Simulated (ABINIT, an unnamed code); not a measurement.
**Quasiparticle gap of ZrSe2 (P-3m1) in ABINIT**

Aim: the G0W0 gap of ZrSe2 (P-3m1) on PBE, step by step.

Calculated with ABINIT 10.8.3; PBE and many-body steps on it, plane waves.

**Experimental background.**

- Gap 1.2 eV: fundamental indirect gap, quoted from earlier experiment; bulk crystal (quoted in “Stress-Tuned Optical Transitions in Layered 1T-MX2 (M= Hf, Zr, Sn; X= S, Se) Crystals”, 2022, arxiv:2210.12074).

## (1) Set-up

It takes space group P-3m1 (No. 164, trigonal). The conventional cell has a = 3.766 Å, b = 3.766 Å, c = 6.150 Å, α = 90.00°, β = 90.00°, γ = 120.00°. Zr has 6 Se at 2.69 Å nearest. Nearest to Se lie 3 Zr at 2.69 Å. Farther neighbours and most contacts between anions are not listed.

 The runs that relaxed it are not among those shown.

## (2) Ground state

This step: ABINIT 10.8.3; DFT, PBE, plane waves, norm-conserving pseudopotentials.

The ground-state density comes first.

File run.abi:

```
acell 3*1.0 Angstrom
rprim 
  3.765999999623 0.000000000087 0.000000000000
  -1.882999999887 3.261451670282 0.000000000000
  0.000000000000 0.000000000000 6.150000000000
ntypat 2
znucl 40 34
natom 3
typat 1 2 2
xred 
  -0.000000000000 -0.000000000000 0.000000000000
  0.666666666667 0.333333333333 0.741954167574
  0.333333333333 0.666666666667 0.258045832426
pp_dirpath "pseudos"
pseudos "Zr.upf, Se.upf"
ecut 48
ngkpt 6 6 4
nshiftk 1
shiftk 0 0 0
kptopt 1
chksymbreak 0
nband 35
occopt 1
tolvrs 1e-10
nstep 60
prtwf 0
optforces 0
optstress 0
indata_prefix "in"
outdata_prefix "out"
tmpdata_prefix "tmp"
```

Command:

```console
> OMP_NUM_THREADS=1 mpirun -n 8 abinit run.abi > log
```

Numbers of over 12 decimals in the logs are rounded to 6 here.

The program printed:

```text
.Version 10.8.3 of ABINIT. v10.8.2 released Aug 2026.

 Symmetries : space group P-3 m 1 (#164); Bravais hP (primitive hexag.)
================================================================================
 Values of the parameters that define the memory need of the present run
     intxc =       0    ionmov =       0      iscf =       7    lmnmax =       6
     lnmax =       6     mgfft =      75  mpssoang =       3    mqgrid =    3625
     natom =       3  nloc_mem =       1    nspden =       1   nspinor =       1
    nsppol =       1      nsym =      12    n1xccc =    2501    ntypat =       2
    occopt =       1   xclevel =       2
-    mband =          35        mffmem =           1         mkmem =           3
       mpw =        8118          nfft =      172800          nkpt =          24
================================================================================
  Rough estimation (10% accuracy) of disk space for files :
================================================================================

--------------------------------------------------------------------------------
------------- Echo of variables that govern the present computation ------------
--------------------------------------------------------------------------------
 -outvars: echo values of preprocessed input variables --------
            acell      1.8897261259E+00  1.8897261259E+00  1.8897261259E+00 Bohr

      chksymbreak           0
             ecut      4.80000000E+01 Hartree
-          fftalg         312

              ixc     -101130
              kpt      0.00000000E+00  0.00000000E+00  0.00000000E+00
                       1.66666667E-01  0.00000000E+00  0.00000000E+00
                       3.33333333E-01  0.00000000E+00  0.00000000E+00
                       5.00000000E-01  0.00000000E+00  0.00000000E+00
                       1.66666667E-01  1.66666667E-01  0.00000000E+00
                       3.33333333E-01  1.66666667E-01  0.00000000E+00
                       3.33333333E-01  3.33333333E-01  0.00000000E+00
                       0.00000000E+00  0.00000000E+00  2.50000000E-01
                       1.66666667E-01  0.00000000E+00  2.50000000E-01
   [... 13 further rows ...]
                       3.33333333E-01  1.66666667E-01  5.00000000E-01
                       3.33333333E-01  3.33333333E-01  5.00000000E-01
         kptrlatt        6    0    0      0    6    0      0    0    4
          kptrlen      4.27002515E+01
P           mkmem           3
            natom           3
            nband          35
            ngfft          48      48      75
             nkpt          24
            nstep          60
             nsym          12
           ntypat           2
              occ      2.000000  2.000000  2.000000  2.000000  2.000000  2.000000
                       2.000000  2.000000  2.000000  2.000000  2.000000  2.000000
                       2.000000  2.000000  2.000000  2.000000  2.000000  2.000000
                       2.000000  2.000000  2.000000  2.000000  2.000000  2.000000
                       2.000000  2.000000  2.000000  2.000000  2.000000  2.000000
                       0.000000  0.000000  0.000000  0.000000  0.000000
        optforces           0
        optstress           0
            prtwf           0
            rprim      3.7659999996E+00  8.7000000000E-11  0.0000000000E+00
[...]
spgroup         164

           tolvrs      1.00000000E-10

             xred      0.0000000000E+00  0.0000000000E+00  0.0000000000E+00
[...]
znucl       40.00000   34.00000

================================================================================

 chkinp: Checking input parameters for consistency.

================================================================================
== DATASET  1 ==================================================================
-   mpi_nproc: 8, omp_nthreads: 1 (-1 if OMP is not activated)

--- !DatasetInfo
iteration_state: {dtset: 1, }
dimensions: {natom: 3, nkpt: 24, mband: 35, nsppol: 1, nspinor: 1, nspden: 1, mpw: 8118, }
cutoff_energies: {ecut:  48.0, pawecutdg:  -1.0, }
electrons: {nelect:   6.00000000E+01, charge:   0.00000000E+00, occopt:   1.00000000E+00, tsmear:   1.00000000E-02, }

 Real(R)+Recip(G) space primitive vectors, cartesian coordinates (Bohr,Bohr^-1):
 R(1)=  7.1167086  0.0000000  0.0000000  G(1)=  0.1405144  0.0811260  0.0000000
 R(2)= -3.5583543  6.1632504  0.0000000  G(2)=  0.0000000  0.1622520  0.0000000
 R(3)=  0.0000000  0.0000000 11.6218157  G(3)=  0.0000000  0.0000000  0.0860451
 Unit cell volume ucvol=  5.0975674E+02 bohr^3
 Angles (23,13,12)=  9.00000000E+01  9.00000000E+01  1.20000000E+02 degrees

 getcut: wavevector=  0.0000  0.0000  0.0000  ngfft=  48  48  75
         ecut(hartree)=     48.000   => boxcut(ratio)=   2.04161

--- Pseudopotential description ------------------------------------------------
- Zr Generated using ONCVPSP code by D. R. Hamann
- 40.00000  12.00000  171031                  znucl, zion, pspdat
12 -101130 2 -1 1622                          pspcod,pspxc,lmax,lloc,mmax
     nproj     2     2     2
  pspatm : epsatm=   18.79874225
         --- l  ekb(1:nproj) -->
[...]
pspatm: atomic psp has been read  and splines computed

- Se Generated using ONCVPSP code by D. R. Hamann
- 34.00000  24.00000  171031                  znucl, zion, pspdat
12 -101130 2 -1 1214                          pspcod,pspxc,lmax,lloc,mmax
     nproj     2     2     2
  pspatm : epsatm=   25.39064422
         --- l  ekb(1:nproj) -->
[...]
pspatm: atomic psp has been read  and splines computed

   4.17480184E+03                                ecore*ucvol(ha*bohr**3)
--------------------------------------------------------------------------------

_setup2: Arith. and geom. avg. npw (full set) are    8099.090    8099.081

================================================================================

--- !BeginCycle
iteration_state: {dtset: 1, }
solver: {iscf: 7, nstep: 60, nline: 4, wfoptalg: 0, }
tolerances: {tolvrs: 1.00E-10, }

     iter   Etot(hartree)      deltaE(h)  residm     vres2
 ETOT  1  -723.37748183337    -7.234E+02 2.333E+00 8.077E+02
 ETOT  2  -727.09089003913    -3.713E+00 4.366E-02 2.801E+03
 ETOT  3  -727.25201958676    -1.611E-01 1.137E-01 4.784E+02
 ETOT  4  -727.28847281425    -3.645E-02 3.372E-02 4.158E+01
 ETOT  5  -727.29252990986    -4.057E-03 9.574E-03 5.635E-02
 ETOT  6  -727.29251782376     1.209E-05 4.859E-03 3.257E-01
 ETOT  7  -727.29253632149    -1.850E-05 2.500E-03 5.493E-03
 ETOT  8  -727.29253597377     3.477E-07 6.172E-03 1.291E-02
 ETOT  9  -727.29253678312    -8.094E-07 3.735E-03 2.467E-05
 ETOT 10  -727.29253678377    -6.523E-10 3.240E-03 7.630E-06
 ETOT 11  -727.29253678413    -3.570E-10 1.016E-03 2.772E-08
 ETOT 12  -727.29253678412     9.550E-12 7.040E-04 1.957E-09
 ETOT 13  -727.29253678412     2.046E-12 1.982E-04 9.339E-11

 At SCF step   13       vres2   =  9.34E-11 < tolvrs=  1.00E-10 =>converged.

--- !ResultsGS
iteration_state: {dtset: 1, }
comment   : Summary of ground state results
lattice_vectors:
- [  7.1167086,   0.0000000,   0.0000000, ]
- [ -3.5583543,   6.1632504,   0.0000000, ]
- [  0.0000000,   0.0000000,  11.6218157, ]
lattice_lengths: [   7.11671,    7.11671,   11.62182, ]
lattice_angles: [ 90.000,  90.000, 120.000, ] # degrees, (23, 13, 12)
lattice_volume:   5.0975674E+02
convergence: {deltae:  2.046E-12, res2:  9.339E-11, residm:  1.982E-04, diffor:  0.000E+00, }
etotal    :  -7.27292537E+02
entropy   :   0.00000000E+00
fermie    :   2.30515940E-01
cartesian_stress_tensor: null
pressure_GPa: null
xred      :
- [  0.0000E+00,   0.0000E+00,   0.0000E+00, Zr]
- [  6.6667E-01,   3.3333E-01,   7.4195E-01, Se]
- [  3.3333E-01,   6.6667E-01,   2.5805E-01, Se]
cartesian_forces: null
force_length_stats: {min: null, max: null, mean: null, }

 Integrated electronic density in atomic spheres:
 ------------------------------------------------
 Atom  Sphere_radius  Integrated_density
[...]
3        2.00000         21.27608095
================================================================================

 ----iterations are completed or convergence reached----

 Mean square residual over all n,k,spin=   25.955E-08; max=  19.818E-05
 reduced coordinates (array xred) for    3 atoms
       0.000000000000      0.000000000000      0.000000000000
       0.666666666667      0.333333333333      0.741954167574
       0.333333333333      0.666666666667      0.258045832426
 rms dE/dt=  0.0000E+00; max dE/dt=  0.0000E+00; dE/dt below (all hartree)
    1       0.000000000000      0.000000000000      0.000000000000
    2       0.000000000000      0.000000000000      0.000000000000
    3       0.000000000000      0.000000000000      0.000000000000

 cartesian coordinates (angstrom) at end:
    1      0.000000     0.000000     0.000000
    2      1.883000     1.087151     4.563018
    3     -5.033e-11     2.174301     1.586982
 length scales=  1.889726125908  1.889726125908  1.889726125908 bohr
              =  1.000000000000  1.000000000000  1.000000000000 angstroms
 prteigrs : about to open file out_EIG
 Fermi (or HOMO) energy (hartree) =   0.23052   Average Vxc (hartree)=  -0.37181
 Eigenvalues (hartree) for nkpt=  24  k points:
 kpt#   1, nband= 35, wtk=  0.00694, kpt=  0.0000  0.0000  0.0000 (reduced coord)
  -7.38959   -7.38959   -5.16545   -5.16545   -5.16527   -5.16527   -5.16527   -5.16527
  -1.59002   -1.49698   -1.49698   -1.49697   -1.49697   -1.49678   -1.49678   -1.49660
  -1.49660   -1.49660   -1.49660   -0.78338   -0.77907   -0.77907   -0.25896   -0.21178
   0.05188    0.13280    0.13280    0.22931    0.22931    0.23052    0.26812    0.26812
   0.28133    0.38234    0.38235
 prteigrs : prtvol=0 or 1, do not print more k-points.

--- !EnergyTerms
iteration_state     : {dtset: 1, }
comment             : Components of total free energy in Hartree
kinetic             :  3.06782156406799E+02
hartree             :  2.95994926400832E+02
xc                  : -6.77224922426275E+01
Ewald energy        : -3.18931635761745E+02
psp_core            :  8.18979225851587E+00
local_psp           : -7.83761334801075E+02
non_local_psp       : -1.67843949044818E+02
total_energy        : -7.27292536784119E+02
total_energy_eV     : -1.97906381322520E+04
band_energy         : -1.28616469839322E+02

== END DATASET(S) ==============================================================
================================================================================

 -outvars: echo values of variables after computation  --------
           etotal     -7.2729253678E+02
            nband          35
             nkpt          24
          spgroup         164
 [... the other variables as echoed above ...]

 Calculation completed.
```

Wall time 2.2 min (8 MPI ranks of AMD EPYC 7571, shared host); peak memory 1 GiB.

This step gave:

* total energy: -19790.6381 eV
* gap: 0.1937 eV
* k of the valence top: 0, 0, 0
* k of the conduction bottom: 0.5, 0, 0.5
* least direct gap: 1.023 eV

The gap is indirect, with the least direct gap 0.83 eV higher.

(Part 1 of 3 ends here.)

[Paths, hosts, dates, memory and timing lines, banners, echoed tables and standing remarks are left out of the program output.]

[Logs are printed without paths, hosts, clocks, repeated set-up lines and the standing remarks that a program may print on its own settings, such as how far it seeks lower states.]

[Runs of the session that timed out or met a known fault of the program may be left out.]

[Hosts, paths, dates, database ids (printed as entryN), source tags and the programs' standing remarks are cut or masked in the printed files.]

[G0W0 gaps are taken among the corrected bands and points alone; a level outside them can change the order at an edge.]

[Where the unnamed code stands beside ABINIT at settings called matched, ABINIT's density can come from a denser mesh and the files from another edition; pairs whose starting gaps differed by over 0.03 eV were left out, so agreement reads better than it is.]
